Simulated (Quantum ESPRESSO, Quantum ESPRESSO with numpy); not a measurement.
# NaCoO2: Seebeck coefficient, 300 K against p-type doping, fitted and tested on a withheld row

System: NaCoO2, 1 Na, 1 Co and 2 O in the cell, space group P-3m1. Cell as run: a = 2.860, b = 2.860, c = 5.324 Å, angles 90.0, 90.0, 120.0°, 4 atoms. From the study “NaCoO2: band edges, effective masses and transport”.

Method: DFT PBEsol, scalar-relativistic, plane waves, PseudoDojo stringent norm-conserving pseudopotentials (Quantum ESPRESSO 7.5). Settings shared by all rows: cutoff 104 Ry. This run has no spin polarisation, although Co can carry a moment. Semilocal functionals usually give gaps that are too small, and light masses that are too light along with them. The run has no spin, although the cell holds d or f elements that can carry moments.

Mean of the diagonal.

Results; the value marked ? is withheld:

```csv
p-type doping (cm⁻³),"Seebeck coefficient, 300 K (μV/K)"
1.000e17,992.1
1.000e18,793.7
3.000e18,?
1.000e19,595.3
3.000e19,500.6
1.000e20,397.1
3.000e20,302.9
1.000e21,201.4
```

Fit the rows given and predict the Seebeck coefficient, 300 K at p-type doping = 3.000e18 cm⁻³.

**Law.** For a non-degenerate semiconductor the Seebeck coefficient moves by (k/e) ln 10 = 198 μV/K for each decade of carriers, a straight line in log10 n. Only rows with |S| over 200 μV/K (a picked bound, near the onset of degeneracy) and past any maximum of |S| are used. In symbols, S = c0 + c1 log10 n, with Seebeck coefficient, 300 K in μV/K.

**Fit.** Least squares on 7 rows: the means are 19.2791 for log10 n and 540.443 for the value; the sums about the means are Sxx = 11.8636 and Sxy = -2347.86. So c1 = Sxy/Sxx = -197.904 and c0 = 540.443 − c1 × 19.2791 = 4355.86.

| p-type doping (cm⁻³) | log10 n | computed | fit | computed − fit |
| --- | --- | --- | --- | --- |
| 1.000e17 | 17 | 992.1 | 991.49 | 0.61 |
| 1.000e18 | 18 | 793.7 | 793.59 | 0.11 |
| 1.000e19 | 19 | 595.3 | 595.68 | -0.38 |
| 3.000e19 | 19.477 | 500.6 | 501.28 | -0.68 |
| 1.000e20 | 20 | 397.1 | 397.78 | -0.68 |
| 3.000e20 | 20.477 | 302.9 | 303.38 | -0.48 |
| 1.000e21 | 21 | 201.4 | 199.88 | 1.52 |

The slope is -198 μV/K a decade, 100 % of the non-degenerate 198.

**Prediction.** At p-type doping = 3.000e18 cm⁻³, log10 n = 18.477, so the law predicts 699.19 μV/K. The computed value is 699.0 μV/K, 0.19 below the prediction (under 0.1 % of it). The row lies between fitted rows, so this is an interpolation. The miss is smaller than the rms residual of the fit, 0.76.

Wall times in the study that this comes from, which may hold more runs than are used here (Quantum ESPRESSO's pw.x, PBEsol, NaCoO2, 4 atoms, cutoff 104 Ry), all on 4 MPI ranks of Arm Neoverse V1, shared host:

| run | k-mesh | dense mesh | runs | wall time |
| --- | --- | --- | --- | --- |
| SCF | 9×9×4 | – | 2 | 23 to 25 s each |
| cell relaxation | 9×9×4 | – | 1 | 3.3 min |
| states at fixed density | 18×18×8 | 18×18×8 | 1 | 68 s |
| bands at fixed density | – | – | 4 | 15 to 40 s each |

Each time is that of one step. Some steps read the files of earlier runs, which need not all be listed here.

[Launcher and loader lines and one remark on files are left out of these logs.]

[Logs are printed without paths, hosts, clocks, repeated set-up lines and the standing remarks that a program may print on its own settings, such as how far it seeks lower states.]

[Hosts, paths, dates, database ids (printed as entryN), source tags and the programs' standing remarks are cut or masked in the printed files.]
